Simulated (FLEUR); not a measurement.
# Collinear magnetic orders of HoCd with FLEUR

Does HoCd prefer parallel or opposed moments?

Calculated with FLEUR MaX-R8.1; PBE with U = 6.7 eV, J = 0.7 eV on Ho f; all-electron FLAPW, Dirac cores, scalar-relativistic bands.

Report form: the programs' logs are mostly left out.

### 1. The structure

It takes space group Pm-3m (No. 221, cubic). The conventional cell has a = 3.705 Å, b = 3.705 Å, c = 3.705 Å, α = 90.00°, β = 90.00°, γ = 90.00°. Ho has 8 Cd at 3.21 Å nearest. Nearest to Cd lie 8 Ho at 3.21 Å. Farther neighbours are not listed.

The cell comes from a database of computed structures and need not be the stable phase.

### 2. Order 1, typed as ferro +

The parallel start comes first: it shows whether parallel moments hold. A Hubbard U acts on the open shell, since semilocal functionals spread its electrons too much.

The file n_mmp_mat seeds the f occupations with whole cubic orbitals by Hund's first rule, so that the U acts from the first pass. inpgen writes inp.xml from crystal.txt; cutoffs, mixing, functional, smearing and local orbitals are then set in the file. The k list default-1 (kpts.xml, not shown) is a Γ-centred 6×6×6 mesh; where the ranks do not divide the number of points, some are split in two of half the weight.

inp.xml reads:

```
<?xml version="1.0" encoding="UTF-8" standalone="no"?>
<fleurInput fleurInputVersion="0.39">
   <comment>
      HoCd
   </comment>
   <calculationSetup>
      <cutoffs Kmax="3.6" Gmax="10.8" GmaxXC="10.8" numbands="0"/>
      <scfLoop itmax="130" minDistance="0.0001" maxIterBroyd="15" imix="Anderson" alpha="0.05" precondParam="0.0" spinf="2.0" sdNocoIR="T"/>
      <coreElectrons ctail="T" frcor="F" kcrel="0" coretail_lmax="0"/>
      <xcFunctional name="pbe" relativisticCorrections="F"/>
      <magnetism jspins="2"/>
      <soc l_soc="F" theta="0.0" phi="0.0" spav="F"/>
      <expertModes spex="0" secvar="F"/>
      <geometryOptimization l_f="F" forcealpha="1.0" forcemix="BFGS" epsdisp="0.00001" epsforce="0.00001"/>
      <ldaU l_linMix="F" mixParam="0.05" spinf="1.0"/>
   </calculationSetup>
   <cell>
      <bzIntegration valenceElectrons="39.0" mode="hist" fermiSmearingEnergy="0.00110248">
         <kPointListSelection listName="default-1"/>
         <xi:include xmlns:xi="http://www.w3.org/2001/XInclude" href="kpts.xml"> </xi:include>
      </bzIntegration>
      <xi:include xmlns:xi="http://www.w3.org/2001/XInclude" href="sym.xml"> </xi:include>
      <bulkLattice scale="1.0">
         <bravaisMatrix>
            <row-1>    7.0012927118068982     0.0000000000000000     0.0000000000000000</row-1>
            <row-2>    0.0000000000000000     7.0012927118068982     0.0000000000000000</row-2>
            <row-3>    0.0000000000000000     0.0000000000000000     7.0012927118068982</row-3>
         </bravaisMatrix>
      </bulkLattice>
   </cell>
   <atomSpecies>
      <species name="Holmium (H4.001" element="Ho" atomicNumber="67">
         <mtSphere radius="2.8" gridPoints="925" logIncrement="0.014"/>
         <atomicCutoffs lmax="10" lnonsphr="8"/>
         <electronConfig flipSpins="F">
            <coreConfig>(1s1/2) (2s1/2) (2p1/2) (2p3/2) (3s1/2) (3p1/2) (3p3/2) (4s1/2) (3d3/2) (3d5/2) (4p1/2) (4p3/2) (4d3/2) (4d5/2)</coreConfig>
            <valenceConfig>(5s1/2) (5p1/2) (5p3/2) (6s1/2) (4f5/2) (4f7/2)</valenceConfig>
            <stateOccupation state="(4f5/2)" spinUp="3.0" spinDown="1.7142857142857"/>
            <stateOccupation state="(4f7/2)" spinUp="4.0" spinDown="2.2857142857143"/>
         </electronConfig>
         <energyParameters s="6" p="6" d="5" f="4"/>
         <ldaU l="3" U="6.7" J="0.7" l_amf="F"/>
         <lo type="SCLO" l="0" n="5" eDeriv="0"/>
         <lo type="SCLO" l="1" n="5" eDeriv="0"/>
      </species>
      <species name="Cadmium (Cd)" element="Cd" atomicNumber="48">
         <mtSphere radius="2.8" gridPoints="925" logIncrement="0.014"/>
         <atomicCutoffs lmax="10" lnonsphr="8"/>
         <electronConfig flipSpins="F">
            <coreConfig>(1s1/2) (2s1/2) (2p1/2) (2p3/2) (3s1/2) (3p1/2) (3p3/2) (4s1/2) (3d3/2) (3d5/2)</coreConfig>
            <valenceConfig>(4p1/2) (4p3/2) (5s1/2) (4d3/2) (4d5/2)</valenceConfig>
         </electronConfig>
         <energyParameters s="5" p="5" d="4" f="4"/>
         <lo type="SCLO" l="1" n="4" eDeriv="0"/>
      </species>
   </atomSpecies>
   <atomGroups>
      <atomGroup species="Holmium (H4.001">
         <relPos label="                   1">1.000/2.000 1.000/2.000 1.000/2.000</relPos>
         <force calculate="T" relaxXYZ="TTT"/>
      </atomGroup>
      <atomGroup species="Cadmium (Cd)">
         <relPos label="                   2">.0000000000 .0000000000 .0000000000</relPos>
         <force calculate="T" relaxXYZ="TTT"/>
      </atomGroup>
   </atomGroups>
   <output dos="F" band="F" slice="F">
      <bandDOS minEnergy="-.5*Htr" maxEnergy="0.5*Htr" sigma="0.015" storeEVData="T"/>
      <plotting iplot="0" polar="F">
         <plot TwoD="T" vec1="  1.0  0.0  0.0" vec2="  0.0  1.0  0.0" vec3="  0.0  0.0  1.0" zero="  0.0  0.0  0.0" file="plot"/>
      </plotting>
      <moessbauerParams electricFieldGradient="F" isomerShift="F" coreHyperfine="F" valenceHyperfine="F"/>
   </output>
</fleurInput>
```

crystal.txt reads:

```
HoCd
&input film=F cartesian=F /
3.70492455000  0.00000000000  0.00000000000
0.00000000000  3.70492455000  0.00000000000
0.00000000000  0.00000000000  3.70492455000
1.8897261246
1.0 1.0 1.0

2
67 0.50000000000  0.50000000000  0.50000000000 : 4.001
48 0.00000000000  0.00000000000  0.00000000000

&kpt div1=6 div2=6 div3=6 gamma=T /
```

Launch:

```sh
$ OMP_NUM_THREADS=1 inpgen -f crystal.txt > inpgen.log  # inp.xml is then edited as shown
$ OMP_NUM_THREADS=1 mpirun -n 4 fleur_MPI > fleur.log
```

Wall time 21 s (4 MPI ranks of Arm Neoverse V2, shared host); peak memory 0.23 GiB.

Read from the output:

* free energy: -495917.1654 eV
* program's band gap on this mesh (in a metal only a level spacing): 0.04239 eV
* magnetization: 4.447 μB
* final state: ferromagnetic
* largest moment: 4.229 μB

After 31 cycles the largest moment stands at 4.23 μB.

### 3. Start 2: antiferro q=(0,0,1/2) +-

Reversing part of the moments tests the sign of the couplings between them.

The cell is doubled to 4 atoms to hold this order. The mesh is halved along the doubled vector, so that both cells sample the same points. The k list default-1 (kpts.xml, not shown) is a Γ-centred 6×6×3 mesh.

inp.xml: that of step 2 with these lines changed.

```diff
@@ -17,3 +17,3 @@
    <cell>
-      <bzIntegration valenceElectrons="39.0" mode="hist" fermiSmearingEnergy="0.00110248">
+      <bzIntegration valenceElectrons="78.0" mode="hist" fermiSmearingEnergy="0.00110248">
          <kPointListSelection listName="default-1"/>
@@ -26,3 +26,3 @@
             <row-2>    0.0000000000000000     7.0012927118068982     0.0000000000000000</row-2>
-            <row-3>    0.0000000000000000     0.0000000000000000     7.0012927118068982</row-3>
+            <row-3>    0.0000000000000000     0.0000000000000000    14.0025854236137963</row-3>
          </bravaisMatrix>
@@ -39,2 +39,16 @@
             <stateOccupation state="(4f7/2)" spinUp="4.0" spinDown="2.2857142857143"/>
+         </electronConfig>
+         <energyParameters s="6" p="6" d="5" f="4"/>
+         <ldaU l="3" U="6.7" J="0.7" l_amf="F"/>
+         <lo type="SCLO" l="0" n="5" eDeriv="0"/>
+         <lo type="SCLO" l="1" n="5" eDeriv="0"/>
+      </species>
+      <species name="Holmium (H-4.001" element="Ho" atomicNumber="67">
+         <mtSphere radius="2.8" gridPoints="925" logIncrement="0.014"/>
+         <atomicCutoffs lmax="10" lnonsphr="8"/>
+         <electronConfig flipSpins="F">
+            <coreConfig>(1s1/2) (2s1/2) (2p1/2) (2p3/2) (3s1/2) (3p1/2) (3p3/2) (4s1/2) (3d3/2) (3d5/2) (4p1/2) (4p3/2) (4d3/2) (4d5/2)</coreConfig>
+            <valenceConfig>(5s1/2) (5p1/2) (5p3/2) (6s1/2) (4f5/2) (4f7/2)</valenceConfig>
+            <stateOccupation state="(4f5/2)" spinUp="1.7142857142857" spinDown="3.0"/>
+            <stateOccupation state="(4f7/2)" spinUp="2.2857142857143" spinDown="4.0"/>
          </electronConfig>
@@ -58,3 +72,7 @@
       <atomGroup species="Holmium (H4.001">
-         <relPos label="                   1">1.000/2.000 1.000/2.000 1.000/2.000</relPos>
+         <relPos label="                   1">1.000/2.000 1.000/2.000 .0000000000</relPos>
+         <force calculate="T" relaxXYZ="TTT"/>
+      </atomGroup>
+      <atomGroup species="Holmium (H-4.001">
+         <relPos label="                   2">1.000/2.000 1.000/2.000 1.000/2.000</relPos>
          <force calculate="T" relaxXYZ="TTT"/>
@@ -62,3 +80,4 @@
       <atomGroup species="Cadmium (Cd)">
-         <relPos label="                   2">.0000000000 .0000000000 .0000000000</relPos>
+         <relPos label="                   3">.0000000000 .0000000000 -1.000/4.000</relPos>
+         <relPos label="                   4">.0000000000 .0000000000 1.000/4.000</relPos>
          <force calculate="T" relaxXYZ="TTT"/>
```

crystal.txt reads:

```
HoCd
&input film=F cartesian=F /
3.70492455000  0.00000000000  0.00000000000
0.00000000000  3.70492455000  0.00000000000
0.00000000000  0.00000000000  7.40984910000
1.8897261246
1.0 1.0 1.0

4
67 0.50000000000  0.50000000000  0.25000000000 : 4.001
67 0.50000000000  0.50000000000  0.75000000000 : -4.001
48 0.00000000000  0.00000000000  0.00000000000
48 0.00000000000  0.00000000000  0.50000000000

&kpt div1=6 div2=6 div3=3 gamma=T /
```

Wall time 66 s (4 MPI ranks); peak memory 0.35 GiB.

Spin moment in the muffin-tin sphere by atom:

| atom | spin moment in the muffin-tin sphere (μB) |
| --- | --- |
| Ho1 | 4.21 |
| Ho2 | -4.21 |
| Cd3 | 0.00 |
| Cd4 | 0.00 |

Numbers from this step:

```yaml
free_energy: -991834.3038 eV
program_s_band_gap_on_this_mesh_in_a_metal_only_a_level_spacing: 4.27e-5 eV
magnetization: 0 μB
final_state: antiferromagnetic
```

It lies 13.5 meV a seeded atom over the first start, and its largest moment is 4.21 μB against 4.23 μB.

### 4. Order 3, typed as antiferro q=(0,1/2,1/2) +-

An opposed order shows whether neighbours prefer unlike signs.

This order needs a doubled cell of 4 atoms. The mesh is halved along the doubled vector, so that both cells sample the same points. The k list default-1 (kpts.xml, not shown) is a Γ-centred 6×3×6 mesh.

inp.xml: that of step 3 with these lines changed.

```diff
@@ -25,4 +25,4 @@
             <row-1>    7.0012927118068982     0.0000000000000000     0.0000000000000000</row-1>
-            <row-2>    0.0000000000000000     7.0012927118068982     0.0000000000000000</row-2>
-            <row-3>    0.0000000000000000     0.0000000000000000    14.0025854236137963</row-3>
+            <row-2>    0.0000000000000000    14.0025854236137963     0.0000000000000000</row-2>
+            <row-3>    0.0000000000000000     7.0012927118068982     7.0012927118068982</row-3>
          </bravaisMatrix>
@@ -72,3 +72,3 @@
       <atomGroup species="Holmium (H4.001">
-         <relPos label="                   1">1.000/2.000 1.000/2.000 .0000000000</relPos>
+         <relPos label="                   1">1.000/2.000 .0000000000 1.000/2.000</relPos>
          <force calculate="T" relaxXYZ="TTT"/>
@@ -80,4 +80,4 @@
       <atomGroup species="Cadmium (Cd)">
-         <relPos label="                   3">.0000000000 .0000000000 -1.000/4.000</relPos>
-         <relPos label="                   4">.0000000000 .0000000000 1.000/4.000</relPos>
+         <relPos label="                   3">.0000000000 .0000000000 .0000000000</relPos>
+         <relPos label="                   4">.0000000000 1.000/2.000 .0000000000</relPos>
          <force calculate="T" relaxXYZ="TTT"/>
```

crystal.txt reads:

```
HoCd
&input film=F cartesian=F /
3.70492455000  0.00000000000  0.00000000000
0.00000000000  7.40984910000  0.00000000000
0.00000000000  3.70492455000  3.70492455000
1.8897261246
1.0 1.0 1.0

4
67 0.50000000000  0.00000000000  0.50000000000 : 4.001
67 0.50000000000  0.50000000000  0.50000000000 : -4.001
48 0.00000000000  0.00000000000  0.00000000000
48 0.00000000000  0.50000000000  0.00000000000

&kpt div1=6 div2=3 div3=6 gamma=T /
```

It took 1.8 min on 4 MPI ranks; peak memory 0.41 GiB.

Spin moment in the muffin-tin sphere by atom:

| atom | spin moment in the muffin-tin sphere (μB) |
| --- | --- |
| Ho1 | 4.14 |
| Ho2 | -4.13 |
| Cd3 | 0.00 |
| Cd4 | 0.00 |

Numbers from this step:

- free energy: -991834.2631 eV
- program's band gap on this mesh (in a metal only a level spacing): 8.97e-5 eV
- magnetization: 0 μB
- final state: antiferromagnetic

It lies 33.9 meV a seeded atom over the first start, and its largest moment is 4.14 μB against 4.23 μB.

### 5. The states side by side

Free energies are divided by the number of seeded atoms, so that cells of unlike size compare. Wavevectors q in the names are fractions of the primitive cell's reciprocal vectors.

Orders:

| start | final state | typed order kept | energy over the lowest (meV a seeded atom) | largest sphere moment (μB) | net moment (μB a primitive cell) | mesh matched | CPU time (s) |
| --- | --- | --- | --- | --- | --- | --- | --- |
| ferro + | ferromagnetic | yes | 0 | 4.229 | 4.447 | yes | 82.53 |
| antiferro q=(0,0,1/2) +- | antiferromagnetic | yes | 13.53 | 4.21 | 0 | yes | 261.6 |
| antiferro q=(0,1/2,1/2) +- | antiferromagnetic | yes | 33.9 | 4.135 | 1.54e-4 | yes | 438.6 |

### 6. Spin–orbit coupling, moments along [001]

Spin–orbit coupling ties the spins to the lattice and lets orbital moments form.

A new self-consistent run of the start ferro +, with the moments along z. Here n_mmp_mat seeds f states of whole m by Hund's three rules. The k list default-1 (kpts.xml, not shown) is a Γ-centred 6×6×6 mesh.

inp.xml: that of step 2 with these lines changed.

```diff
@@ -6,3 +6,3 @@
    <calculationSetup>
-      <cutoffs Kmax="3.6" Gmax="10.8" GmaxXC="10.8" numbands="0"/>
+      <cutoffs Kmax="3.6" Gmax="10.8" GmaxXC="10.8" numbands="79"/>
       <scfLoop itmax="130" minDistance="0.0001" maxIterBroyd="15" imix="Anderson" alpha="0.05" precondParam="0.0" spinf="2.0" sdNocoIR="T"/>
@@ -11,3 +11,3 @@
       <magnetism jspins="2"/>
-      <soc l_soc="F" theta="0.0" phi="0.0" spav="F"/>
+      <soc l_soc="T" theta="0.0" phi="0.0" spav="F"/>
       <expertModes spex="0" secvar="F"/>
```

crystal.txt: that of step 2 with these lines changed.

```diff
@@ -12,2 +12,3 @@
 
+&soc 0.0000000 0.0000000 /
 &kpt div1=6 div2=6 div3=6 gamma=T /
```

It took 5.2 min on 4 MPI ranks; peak memory 0.35 GiB.

The run stopped without converging, so none of its numbers is a property of the system.

After 130 cycles the density distance stands at 1.2 me/bohr³, far over its least value of 0.17: the cycles have run away.

### 7. Summary of results

```
lowest state found       : ferromagnetic (typed ferro +)
largest site spin moment : 4.23 μB
next finished state      : antiferromagnetic, 13.5 meV a seeded atom higher
```

**Reading.** The lowest state found is ferromagnetic, reached from the start ferro +, with moments up to 4.23 μB. The next finished state costs 14 meV a seeded atom. The self-consistent run with spin–orbit coupling gave no result. Only 3 starts were tried; other patterns of signs, canted and longer-period orders were not. Open f shells have many stationary orbital fillings, so the state need not be the lowest, and spin-only moments miss the orbital part.

[Logs and program files are shortened in this print: banners, set-up blocks, solver, clock and traceback lines can be left out without a mark of their own.]

[Logs are printed without paths, hosts, clocks, repeated set-up lines and the standing remarks that a program may print on its own settings, such as how far it seeks lower states.]

[Hosts, paths, dates, database ids (printed as entryN), source tags and the programs' standing remarks are cut or masked in the printed files.]

[Where a cell is said to come from a database of computed structures, the database is the Materials Project.]
